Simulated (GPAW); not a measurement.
Consider Cu2Se (Berzelianite, F-43m).

```
Se Cu
1.0
     0.00000    2.92000    2.92000
     2.92000    0.00000    2.92000
     2.92000    2.92000    0.00000
Se Cu
1 2
Cartesian
  0.0000 0.0000 0.0000
  2.9200 2.9200 2.9200
  4.3800 4.3800 4.3800
```

Absorber: atom 2, with 4 Cu at 2.53 Å and 6 Se at 2.92 Å (10-fold, site symmetry -43m). Method: GPAW, PBE, excited-electron core hole (neutral cell), 12-atom cell with 5.8 Å between holes, 5×5×5 k points, dipole transitions, Gaussian full width 1.55 eV up to 4 eV, rising linearly to 3.5 eV at 25 eV.

The database entry behind the starting cell is an old determination (1945), so it need not match the best structure at ambient conditions.

Question: What does the Cu K edge look like?

Main maxima up to 30 eV above the zero (height): 4.2 eV (1.53), 6.2 eV (1.26), 9.2 eV (0.84), 18.0 eV (1.30) and 29.4 eV (1.09). A K edge sees empty p states on the absorber. The total-energy difference is 9009.84 eV. One term is added: -29.93 eV, since the hole is spin-paired here and a spin-polarised one costs that much less in the free atom (computed apart). The photon energy is then 8979.91 eV. The tabulated edge of the element is 8979 eV. The functional leaves an error of a few eV in such absolute values.

The Cu K spectrum (energy from the lowest empty level; intensity scaled to a mean of 1 over the first 20 eV):

```
E (eV)  intensity
 -2.00       0.00
 -1.25       0.01
 -0.50       0.11
  0.25       0.32
  1.00       0.47
  1.75       0.59
  2.50       0.88
  3.25       1.17
  4.00       1.50
  4.75       1.42
  5.50       1.23
  6.25       1.26
  7.00       1.11
  7.75       0.87
  8.50       0.82
  9.25       0.84
 10.00       0.79
 10.75       0.77
 11.50       0.82
 12.25       0.88
 13.00       0.90
 13.75       0.90
 14.50       0.94
 15.25       1.03
 16.00       1.13
 16.75       1.23
 17.50       1.29
 18.25       1.30
 19.00       1.24
 19.75       1.14
 20.50       0.99
 21.25       0.83
 22.00       0.74
 22.75       0.72
 23.50       0.77
 24.25       0.83
 25.00       0.89
 25.75       0.93
 26.50       0.96
 27.25       0.99
 28.00       1.03
 28.75       1.07
 29.50       1.09
 30.25       1.07
 31.00       1.02
 31.75       0.97
```

The script folds with a Gaussian, whereas the core hole's own line is a Lorentzian, so the onset is too steep and the first peak too high. The unit cell's mesh shows no gap over 0.35 eV. That is right for a metallic compound; for a small-gap or correlated insulator it would be the fault of the functional or of the assumed magnetic order, and the hole would be screened too well. The crystal has 2 inequivalent Cu sites and not all are shown here, while a measurement adds them all. The holes are only 5.8 Å apart, so the shape is probably not converged with cell size; no larger cell was run here. Lifetime broadening is put in by hand, and intensities beyond about 20 eV depend on it and on the partial waves; weight that the partial waves miss at high energy is lost. The structure is a published determination, not relaxed.

Run times and hardware (GPAW, PBE, Cu2Se, cutoff 430 eV), all on 4 MPI ranks of AMD EPYC 9R14 (Zen 4), shared host:

| run | atoms | k-mesh | spectrum's k-mesh | empty bands | core hole | wall time |
| --- | --- | --- | --- | --- | --- | --- |
| SCF | 3 | 7×7×7 | – | – | – | 6.1 s |
| core-level spectrum | 12 | 4×4×4 | 5×5×5 | 121 | XCH | 34 s |

[Banner, clock and machine lines of the logs are left out without a mark of their own.]

[Logs are printed without paths, hosts, clocks, repeated set-up lines and the standing remarks that a program may print on its own settings, such as how far it seeks lower states.]

[Hosts, paths, dates, database ids (printed as entryN), source tags and the programs' standing remarks are cut or masked in the printed files.]

[Lists of maxima count a maximum above −3 eV only where it reaches 4 % of the highest in the window and stands out from its surroundings by 2 % of it (1.5 % where it reaches 55 %); shoulders and weaker maxima are passed over, and of the rest the first, up to two pre-edge ones and the few strongest are named.]
